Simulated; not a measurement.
# Collinear magnetic orders of GdFe2Si2

Aim: find out whether GdFe2Si2 carries moments, and which collinear order costs least.

Main program and level: unnamed code; PBEsol with U = 6 eV on Gd f; plane-wave spin-polarised DFT, collinear, default PAW files, self-consistent single point.

In doubt: warnings of the run leave room for a lower electronic state (step 3), so energies may not be the lowest and differences between runs may mislead.

### 1. The starting structure

It takes space group I4/mmm (No. 139, tetragonal). The conventional cell has a = 3.901 Å, b = 3.901 Å, c = 9.899 Å, α = 90.00°, β = 90.00°, γ = 90.00°. Gd has 10 Si at 3.04 to 3.66 Å and 8 Fe at 3.15 Å nearest. Nearest to Fe lie 4 Si at 2.28 Å and 4 Fe at 2.76 Å and 4 Gd at 3.15 Å. Si has 4 Fe at 2.28 Å and 5 Si at 2.58 to 3.64 Å and 5 Gd at 3.04 to 3.66 Å nearest. Farther neighbours are not listed.

### 2. Order 1, typed as ferro +++

A self-consistent run from these starting moments shows which magnetic state they lead to.

All moments start parallel, the simplest order.

Contents of input.yaml:

```yaml
crystal:
  lattice:
    - [-1.9504315597, 1.9504315597, 4.949544915]
    - [1.9504315597, -1.9504315597, 4.949544915]
    - [1.9504315597, 1.9504315597, -4.949544915]
  atoms:
    - { symbol: Gd, position: [0.0, 0.0, 0.0], spin: 7.0 }
    - { symbol: Fe, position: [0.25, 0.75, 0.5], spin: 2.8 }
    - { symbol: Fe, position: [0.75, 0.25, 0.5], spin: 2.8 }
    - { symbol: Si, position: [0.36974007, 0.36974007, 0.0] }
    - { symbol: Si, position: [0.63025993, 0.63025993, 0.0] }
magnetization:
  spin_polarized: true
kpoints:
  mp_grid: { grid: [14, 14, 14] }
hamiltonian:
  xc: pbesol
  hubbard:
    sites: [{ species: Gd, l: f, u_eff: 6.0 }]
    projectors: ortho-atomic
scf:
  occupations: { method: fermi_dirac, width: 0.1 }
  lower_state_search: "off"
checkpoint:
  write: ground.run
  compress: false
  write_wavefunctions: false
  write_every: 100000
```

Started as:

```bash
> dft run input.yaml --threads 4 --pin off --max-ram 8192MiB --backend cpu --events-out ev --progress --plain --runs-dir out
```

Numbers of over 12 decimals in the logs are rounded to 6 here.

The program printed:

```text
basis.fft_grid_basis auto: the FFT boxes are laid along the combinations [[1, 0, 1], [0, 1, 1], [0, 0, 1]] of the cell's own vectors, 3.901, 3.901 and 5.666 Å long. The dense box has 27×27×40 points. Along the cell's own vectors, as sized, it would have 40×40×40, 2.19 times as many. Of the 16 symmetry operations that the crystal satisfies within crystal.symmetry.tolerance (time reversal apart; of a slab, those that k [...]
Engine: dft, x86_64-unknown-linux-gnu
Pseudopotentials: kind: paw
Pseudopotential: Gd, paw, valence charge 18, recommended cutoff 420 eV (normal), Gd.paw
Pseudopotential: Fe, paw, valence charge 16, recommended cutoff 420 eV (normal), Fe.paw
Pseudopotential: Si, paw, valence charge 4, recommended cutoff 420 eV (normal), Si.paw
Functional definition: PBEsol
  exchange = pbesol_x
  correlation = pbesol_c
Crystal: 5 atoms, lattice volume = 75.316 Å³
Basis set: ecut = 420 eV, 1517 PW (Γ), FFT grids on a1+a3, a2+a3, a3
Bands: 43, of which v1, the nominal top of the filled ones, is band 29 counted from 1 (28 counted from 0)
Symmetry: 16 space group operations
Space group: I4/mmm (ITA 139), of the structure as read, at distance tolerance 4.2e-5 Å
Magnetic group: BNS 139.531 (UNI 1191), of the structure as read, at distance tolerance 4.2e-5 Å
k-points: 244 of 2744
Non-local potential: Gd, projectors of the file, l = 0: 3, l = 1: 2, l = 2: 2, l = 3: 3
Non-local potential: Fe, projectors of the file, l = 0: 3, l = 1: 2, l = 2: 3, l = 3: 1
Non-local potential: Si, projectors of the file, l = 0: 2, l = 1: 2, l = 2: 2
PAW form: soft (Blöchl's): semilocal exchange-correlation on the pseudo side does not see the compensation charge
PAW frozen core: Gd, regenerated for the run's functional, and the local potential with it (the file was generated under x = pbe(κ = 0.804, μ = 0.219515), c = pbe(β = 0.066725))
PAW frozen core: Fe, regenerated for the run's functional, and the local potential with it (the file was generated under x = pbe(κ = 0.804, μ = 0.219515), c = pbe(β = 0.066725))
PAW frozen core: Si, regenerated for the run's functional, and the local potential with it (the file was generated under x = pbe(κ = 0.804, μ = 0.219515), c = pbe(β = 0.066725))
PAW one-centre angular grid: Gd, 590 points (default); XC on 64 Gauss nodes
PAW one-centre angular grid: Fe, 590 points (default); XC on 64 Gauss nodes
PAW one-centre angular grid: Si, 110 points (default); XC on 64 Gauss nodes
Initial density: superposition of atomic densities (chi_scale 0.1, normalization cell, long waves kept (reshape's long-wave potential 0.00 eV rms))
Starting moments: Σ|m| = 12.6 μB on 3 of 5 sites
Initial wavefunctions: pseudopotential atomic-orbital guess
Functional: x = pbesol(κ = 0.804, μ = 0.123457), c = pbesol(β = 0.046)
SCF iter   1: F=—  HF=-19369.554199 eV  |F-HF|=—  |Δ(HF+E_count)|=         —  Δρ=1.97e-1 (↑1.91e-1 ↓1.97e-1)  dr2=9.04e0  dr2_m=2.31e1  M=11.200 μB ∫|m|=11.568 μB  β_m=0.30  ethr=3.10e-3  ⟨swp⟩=6.5  Hψ=80827  notcnv=0
preconditioner: auto → Kerker (q_TF=auto, 2.612 Å⁻¹)  [metal: Δε(μ)=0.002 eV  Ē_g=10.068 eV  σ=0.100 eV  W_gap=0.01  n_scr=32 (ndim 8)  ℏωp=27.1 eV  f_vac=0.000  D(μ)=5.14/eV (n_scr^D=52)]
spin=Collinear: Kerker preconditioning applied to the charge; magnetization (m = ρ↑ − ρ↓) channel mixes plain (no charge-response kernel on spin).
SCF iter   2: F=—  HF=-19370.239318 eV  |F-HF|=—  |Δ(HF+E_count)|=   6.85e-1  Δρ=1.53e-1 (↑1.22e-1 ↓1.53e-1)  dr2=2.55e0  dr2_m=1.29e1  M=10.473 μB ∫|m|=10.888 μB  β_m=0.30  ethr=3.10e-3  ⟨swp⟩=3.0  Hψ=46350  notcnv=0  defer=1572
SCF iter   3: F=—  HF=-19370.973192 eV  |F-HF|=—  |Δ(HF+E_count)|=   7.34e-1  Δρ=1.04e-1 (↑9.73e-2 ↓1.04e-1)  dr2=6.13e-1  dr2_m=6.88e0  M=10.266 μB ∫|m|=10.721 μB  β_m=0.30  ethr=3.10e-3  ⟨swp⟩=2.5  Hψ=30971  notcnv=0  defer=1654
SCF iter   4: F=—  HF=-19371.321916 eV  |F-HF|=—  |Δ(HF+E_count)|=   3.49e-1  Δρ=7.96e-2 (↑7.40e-2 ↓7.96e-2)  dr2=2.00e-1  dr2_m=4.05e0  M=9.985 μB ∫|m|=10.466 μB  β_m=0.30  ethr=1.06e-3  ⟨swp⟩=2.6  Hψ=38239  notcnv=0  defer=1675
SCF iter   5: F=—  HF=-19371.605435 eV  |F-HF|=—  |Δ(HF+E_count)|=   2.84e-1  Δρ=5.96e-2 (↑5.75e-2 ↓5.96e-2)  dr2=5.48e-2  dr2_m=2.36e0  M=9.740 μB ∫|m|=10.235 μB  β_m=0.30  ethr=3.45e-4  ⟨swp⟩=2.6  Hψ=29405  notcnv=0  defer=1654
SCF iter   6: F=—  HF=-19371.768173 eV  |F-HF|=—  |Δ(HF+E_count)|=   1.63e-1  Δρ=4.52e-2 (↑4.52e-2 ↓4.44e-2)  dr2=1.88e-3  dr2_m=1.38e0  M=9.540 μB ∫|m|=10.035 μB  β_m=0.30  ethr=9.45e-5  ⟨swp⟩=2.8  Hψ=33945  notcnv=0  defer=1648
SCF iter   7: F=—  HF=-19371.877175 eV  |F-HF|=—  |Δ(HF+E_count)|=   1.09e-1  Δρ=3.72e-2 (↑3.72e-2 ↓3.48e-2)  dr2=4.26e-3  dr2_m=8.93e-1  M=9.347 μB ∫|m|=9.836 μB  β_m=0.30  ethr=3.25e-6  ⟨swp⟩=2.0  Hψ=36881  notcnv=0  defer=1648
SCF iter   8: F=—  HF=-19371.950053 eV  |F-HF|=—  |Δ(HF+E_count)|=   7.29e-2  Δρ=3.04e-2 (↑3.04e-2 ↓2.87e-2)  dr2=2.60e-3  dr2_m=6.03e-1  M=9.185 μB ∫|m|=9.661 μB  β_m=0.30  ethr=3.25e-6  ⟨swp⟩=2.1  Hψ=38313  notcnv=0  defer=1659
SCF iter   9: F=—  HF=-19371.998707 eV  |F-HF|=—  |Δ(HF+E_count)|=   4.87e-2  Δρ=2.48e-2 (↑2.42e-2 ↓2.48e-2)  dr2=9.33e-4  dr2_m=4.14e-1  M=9.055 μB ∫|m|=9.514 μB  β_m=0.30  ethr=3.25e-6  ⟨swp⟩=2.2  Hψ=33808  notcnv=0  defer=1659
SCF iter  10: F=—  HF=-19372.035493 eV  |F-HF|=—  |Δ(HF+E_count)|=   3.68e-2  Δρ=2.25e-2 (↑2.03e-2 ↓2.25e-2)  dr2=1.26e-2  dr2_m=3.15e-1  M=8.926 μB ∫|m|=9.365 μB  β_m=0.30  ethr=1.61e-6  ⟨swp⟩=2.0  Hψ=33677  notcnv=0  defer=1656
[...]
spin-set hold released at iteration 10 (site moments contracting): the magnetisation degrees of freedom join the quasi-Newton model from the next iteration; the mixer history was flushed
[...]
SCF iter  12: F=—  HF=-19372.159813 eV  |F-HF|=—  |Δ(HF+E_count)|=   9.86e-2  Δρ=2.36e-2 (↑2.62e-3 ↓2.36e-2)  dr2=4.99e-1  dr2_m=8.85e-2  M=8.446 μB ∫|m|=8.772 μB  β_m=0.51  ethr=1.61e-6  ⟨swp⟩=3.5  Hψ=46197  notcnv=0  defer=1656
SCF iter  13: F=—  HF=-19372.137956 eV  |F-HF|=—  |Δ(HF+E_count)|=   2.19e-2  Δρ=6.94e-3 (↑6.94e-3 ↓3.41e-3)  dr2=1.56e-2  dr2_m=1.58e-2  M=8.336 μB ∫|m|=8.592 μB  β_m=0.75  ethr=1.61e-6  ⟨swp⟩=3.8  Hψ=52530  notcnv=0  defer=1466
SCF iter  14: F=—  HF=-19372.144320 eV  |F-HF|=—  |Δ(HF+E_count)|=   6.36e-3  Δρ=2.28e-3 (↑2.27e-3 ↓2.28e-3)  dr2=5.60e-4  dr2_m=3.35e-3  M=8.197 μB ∫|m|=8.402 μB  β_m=0.87  ethr=1.61e-6  ⟨swp⟩=2.6  Hψ=40100  notcnv=0  defer=1464
SCF iter  15: F=—  HF=-19372.146775 eV  |F-HF|=—  |Δ(HF+E_count)|=   2.46e-3  Δρ=1.03e-3 (↑7.42e-4 ↓1.03e-3)  dr2=3.26e-4  dr2_m=4.05e-4  M=8.075 μB ∫|m|=8.245 μB  β_m=0.73  ethr=9.65e-7  ⟨swp⟩=2.6  Hψ=37681  notcnv=0  defer=1464
SCF iter  16: F=—  HF=-19372.146797 eV  |F-HF|=—  |Δ(HF+E_count)|=   2.13e-5  Δρ=4.87e-4 (↑4.45e-4 ↓4.87e-4)  dr2=1.17e-5  dr2_m=1.47e-4  M=8.045 μB ∫|m|=8.208 μB  β_m=0.87  ethr=5.62e-7  ⟨swp⟩=2.0  Hψ=32748  notcnv=0  defer=1464
SCF iter  17: F=—  HF=-19372.146983 eV  |F-HF|=—  |Δ(HF+E_count)|=   1.86e-4  Δρ=2.41e-4 (↑2.41e-4 ↓1.12e-4)  dr2=4.39e-5  dr2_m=1.87e-5  M=8.002 μB ∫|m|=8.157 μB  β_m=0.93  ethr=2.01e-8  ⟨swp⟩=2.9  Hψ=38672  notcnv=0  defer=1464
SCF iter  18: F=—  HF=-19372.147023 eV  |F-HF|=—  |Δ(HF+E_count)|=   3.97e-5  Δρ=1.22e-4 (↑5.52e-5 ↓1.22e-4)  dr2=1.49e-5  dr2_m=1.28e-6  M=7.965 μB ∫|m|=8.115 μB  β_m=0.84  ethr=2.01e-8  ⟨swp⟩=2.8  Hψ=35998  notcnv=0  defer=1464
SCF iter  19: F=—  HF=-19372.147020 eV  |F-HF|=—  |Δ(HF+E_count)|=   2.35e-6  Δρ=2.89e-5 (↑2.89e-5 ↓2.33e-5)  dr2=2.97e-7  dr2_m=4.43e-7  M=7.971 μB ∫|m|=8.121 μB  β_m=0.92  ethr=2.01e-8  ⟨swp⟩=2.1  Hψ=26604  notcnv=0  defer=1464
SCF iter  20: F=—  HF=-19372.147021 eV  |F-HF|=—  |Δ(HF+E_count)|=   6.23e-7  Δρ=1.45e-5 (↑1.45e-5 ↓1.04e-5)  dr2=2.83e-8  dr2_m=1.07e-7  M=7.968 μB ∫|m|=8.118 μB  β_m=0.96  ethr=1.72e-10  ⟨swp⟩=2.0  Hψ=58332  notcnv=0
SCF iter  21: F=-19372.147021 eV  HF=-19372.147021 eV  |F-HF|=3.66e-9  |Δ(HF+E_count)|=   1.73e-7  Δρ=4.34e-6 (↑1.64e-6 ↓4.34e-6)  dr2=5.26e-9  dr2_m=5.80e-9  M=7.966 μB ∫|m|=8.116 μB  ethr=4.88e-11  ⟨swp⟩=3.2  Hψ=49774  notcnv=0
SCF 1 converged in 21 iterations: F = -19372.147021 eV  dr2 = 5.26e-9
  greatest PAW one-centre occupation: 1.000 electrons in one spin orbital (limit 2), on the Fe atom at site 2 (counted from 0), in its partial waves of l = 1
SCF converged after 21 iterations
Magnetization: 7.9663 μB (32.9832 up, 25.0168 down)
Absolute magnetization: 8.1160 μB (∫|ρ↑−ρ↓|, with the PAW one-centre terms)
Spin contamination: 0.0349 ħ² per cell (⟨S²⟩ above its minimum at these occupations)
Per-site moments (μB) at R_I (Å): [(7.066114, 1.255997), (0.391939, 0.941473), (0.391939, 0.941473), (-0.024750, 0.941473), (-0.024750, 0.941473)]
Free energy (F): -19372.147021 eV
Harris-Foulkes:  -19372.147021 eV  (|F-HF|=3.66e-9)
Internal energy: -19371.989444 eV  (E = F + TS)
E sigma→0 (E₀):  -19372.068233 eV
Entropy (-TS):   -0.157577 eV (-31.515 meV/atom)
Fermi energy:    14.545835 eV
--- Per-component energies (eV) ---
  E_band       = -472.037850
  E_kinetic    = 1205.273582
  E_local      = -7586.910695  (includes V_loc(G=0)·N_el)
  E_nonlocal   = 770.554759
  E_hartree    = 3259.008516
  E_xc         = -583.222568
  E_vxc        = -659.333857  (∫ρ·V_xc dr)
  E_hubbard    = 0.113696  (on-site DFT+U / exact-exchange correction)
  E_vhub       = -20.841581  (the Hubbard potential's part of the band-sum identity)
  E_paw        = -10009.283843  (= ΣΔE_a)
  E_vpaw       = -698.791781  (= ΣTr[D̂ρ^β])
  E_aug_tail   = 0.001807  (compensation charges beyond the density's cutoff)
  E_ewald      = -6428.607393
  E_core_change = 1.082695  (= ΣΔE_core)
  E_smearing   = -0.157577  (= −TS)
  E_closure    = 0.000000  (closes the sum)
  Σ components = -19372.147021   (vs F -19372.147021, Δ=0.00e0)
Occupation matrices written to <dir>
```

Wall time 28 s (4 threads of Intel Xeon 6975P-C (Granite Rapids), shared host); peak memory 1.5 GiB; 1.7 min of CPU time.

In the SCF lines HF is the Harris–Foulkes energy and dr2 the Hartree energy of the density residual, in eV; the loop may stop once dr2 is under the threshold and the program's other checks hold. Hψ counts applications of the Hamiltonian.

Site moment by atom:

```tsv
atom	site moment (μB)
Gd1	7.07
Fe2	0.39
Fe3	0.39
Si4	-0.02
Si5	-0.02
```

The run ends ferromagnetic, with moments up to 7.07 μB.

### 3. Run 2 (ferri ++−)

Now an order with opposed moments, at the same cutoff and smearing.

input.yaml, as its differences from that of step 2:

```diff
@@ -8,3 +8,3 @@
     - { symbol: Fe, position: [0.25, 0.75, 0.5], spin: 2.8 }
-    - { symbol: Fe, position: [0.75, 0.25, 0.5], spin: 2.8 }
+    - { symbol: Fe, position: [0.75, 0.25, 0.5], spin: -2.8 }
     - { symbol: Si, position: [0.36974007, 0.36974007, 0.0] }
```

The program printed:

```text
[...]
Crystal: 5 atoms, lattice volume = 75.316 Å³
Basis set: ecut = 420 eV, 1517 PW (Γ), FFT grids on a1+a3, a2+a3, a3
Bands: 43, of which v1, the nominal top of the filled ones, is band 29 counted from 1 (28 counted from 0)
Symmetry: 8 space group operations
[...]
k-points: 244 of 2744 (time reversal used)
[...]
Starting moments: Σ|m| = 12.6 μB on 3 of 5 sites
[...]
SCF iter   1: F=—  HF=-19369.688241 eV  |F-HF|=—  |Δ(HF+E_count)|=         —  Δρ=2.11e-1 (↑1.78e-1 ↓2.11e-1)  dr2=7.94e0  dr2_m=2.36e1  M=7.625 μB ∫|m|=11.386 μB  β_m=0.30  ethr=3.10e-3  ⟨swp⟩=6.1  Hψ=80968  notcnv=0  defer=59
[...]
SCF iter  31: F=-19372.144190 eV  HF=-19372.144190 eV  |F-HF|=1.55e-9  |Δ(HF+E_count)|=   4.89e-9  Δρ=1.02e-6 (↑7.46e-7 ↓1.02e-6)  dr2=1.81e-9  dr2_m=2.01e-10  M=7.314 μB ∫|m|=7.403 μB  ethr=1.27e-10  ⟨swp⟩=1.1  Hψ=53524  notcnv=0
SCF 1 converged in 31 iterations: F = -19372.144190 eV  dr2 = 1.81e-9
[...]
No search for a lower state was made along the close's negative reading: the deck asks for none (scf.lower_state_search: off) (following: asked_to_warn; scf.lower_state_search in the input reference).
SCF converged after 31 iterations
an eigenvalue changed by more than its tolerance at an iteration that met the thresholds in force, so the SCF went on 1 time: the last check found none over its tolerance
Magnetization: 7.3137 μB (32.6569 up, 25.3431 down)
Absolute magnetization: 7.4131 μB (∫|ρ↑−ρ↓|, with the PAW one-centre terms)
[...]
Per-site moments (μB) at R_I (Å): [(7.073626, 1.255997), (0.050873, 0.941473), (0.050930, 0.941473), (-0.010907, 0.941473), (-0.010907, 0.941473)]
Free energy (F): -19372.144190 eV
[...]
Internal energy: -19371.976775 eV  (E = F + TS)
E sigma→0 (E₀):  -19372.060483 eV
Entropy (-TS):   -0.167415 eV (-33.483 meV/atom)
Fermi energy:    14.517034 eV
[...]
Occupation matrices written to <dir>
```

Run time: 62 s. Hardware: 4 threads; peak memory 1.5 GiB.

Site moment by atom:

```tsv
atom	site moment (μB)
Gd1	7.07
Fe2	0.05
Fe3	0.05
Si4	-0.01
Si5	-0.01
```

The run ends ferromagnetic, with moments up to 7.07 μB; some typed moments fell under 0.15 μB, 0.566 meV an atom above the first run in free energy.

### 4. Run 3 (antiferro q=(1/2,1/2,1/2) +−+−+−)

Wavevectors q are in fractions of the reciprocal vectors of the first cell as typed.

This order needs a doubled cell of 10 atoms.

input.yaml, the sections that differ from step 3:

```yaml
crystal:
  lattice:
    - [-3.9008631194, 3.9008631194, 9.89908983]
    - [0.0, 0.0, 9.89908983]
    - [0.0, 3.9008631194, 0.0]
  atoms:
    - { symbol: Gd, position: [0.0, 0.0, 0.0], spin: 7.0 }
    - { symbol: Gd, position: [0.5, 0.0, 0.0], spin: -7.0 }
    - { symbol: Fe, position: [0.5, 0.75, 0.5], spin: 2.8 }
    - { symbol: Fe, position: [0.0, 0.75, 0.5], spin: -2.8 }
    - { symbol: Fe, position: [0.0, 0.25, 0.5], spin: 2.8 }
    - { symbol: Fe, position: [0.5, 0.25, 0.5], spin: -2.8 }
    - { symbol: Si, position: [0.0, 0.36974007, 0.0] }
    - { symbol: Si, position: [0.5, 0.36974007, 0.0] }
    - { symbol: Si, position: [0.0, 0.63025993, 0.0] }
    - { symbol: Si, position: [0.5, 0.63025993, 0.0] }
kpoints:
  mp_grid: { grid: [7, 14, 14] }
# magnetization, hamiltonian, scf, checkpoint: as in step 3
```

The program printed:

```text
[...]
Crystal: 10 atoms, lattice volume = 150.632 Å³
Basis set: ecut = 420 eV, 2985 PW (Γ)
Bands: 85, of which v1, the nominal top of the filled ones, is band 58 counted from 1 (57 counted from 0)
Symmetry: 8 space group operations
[...]
k-points: 144 of 1372 (time reversal used)
[...]
Starting moments: Σ|m| = 25.2 μB on 6 of 10 sites
[...]
Free energy (F): -38744.308350 eV
[...]
Internal energy: -38744.006796 eV  (E = F + TS)
E sigma→0 (E₀):  -38744.157573 eV
Entropy (-TS):   -0.301555 eV (-30.155 meV/atom)
Fermi energy:    14.553146 eV
[...]
Occupation matrices written to <dir>
[key lines of the parts left out:]
SCF converged after 21 iterations
Magnetization: 0.0000 μB (58.0000 up, 58.0000 down)
```

Wall time 63 s (4 threads); peak memory 2.7 GiB; 4.1 min of CPU time.

Site moment by atom:

```tsv
atom	site moment (μB)
Gd1	7.06
Gd2	-7.06
Fe3	0.57
Fe4	-0.57
Fe5	0.57
Fe6	-0.57
Si7	-0.01
Si8	0.01
Si9	0.03
Si10	-0.03
```

The run ends antiferromagnetic, with moments up to 7.06 μB, 1.43 meV an atom below the first run in free energy.

(Part 1 of 2 ends here.)

[Logs and program files are shortened in this print: banners, set-up blocks, solver, clock and traceback lines can be left out without a mark of their own.]

[Logs are printed without paths, hosts, clocks, repeated set-up lines and the standing remarks that a program may print on its own settings, such as how far it seeks lower states.]

[Hosts, paths, dates, database ids (printed as entryN), source tags and the programs' standing remarks are cut or masked in the printed files.]

[Where a cell is said to come from a database of computed structures, the database is the Materials Project.]
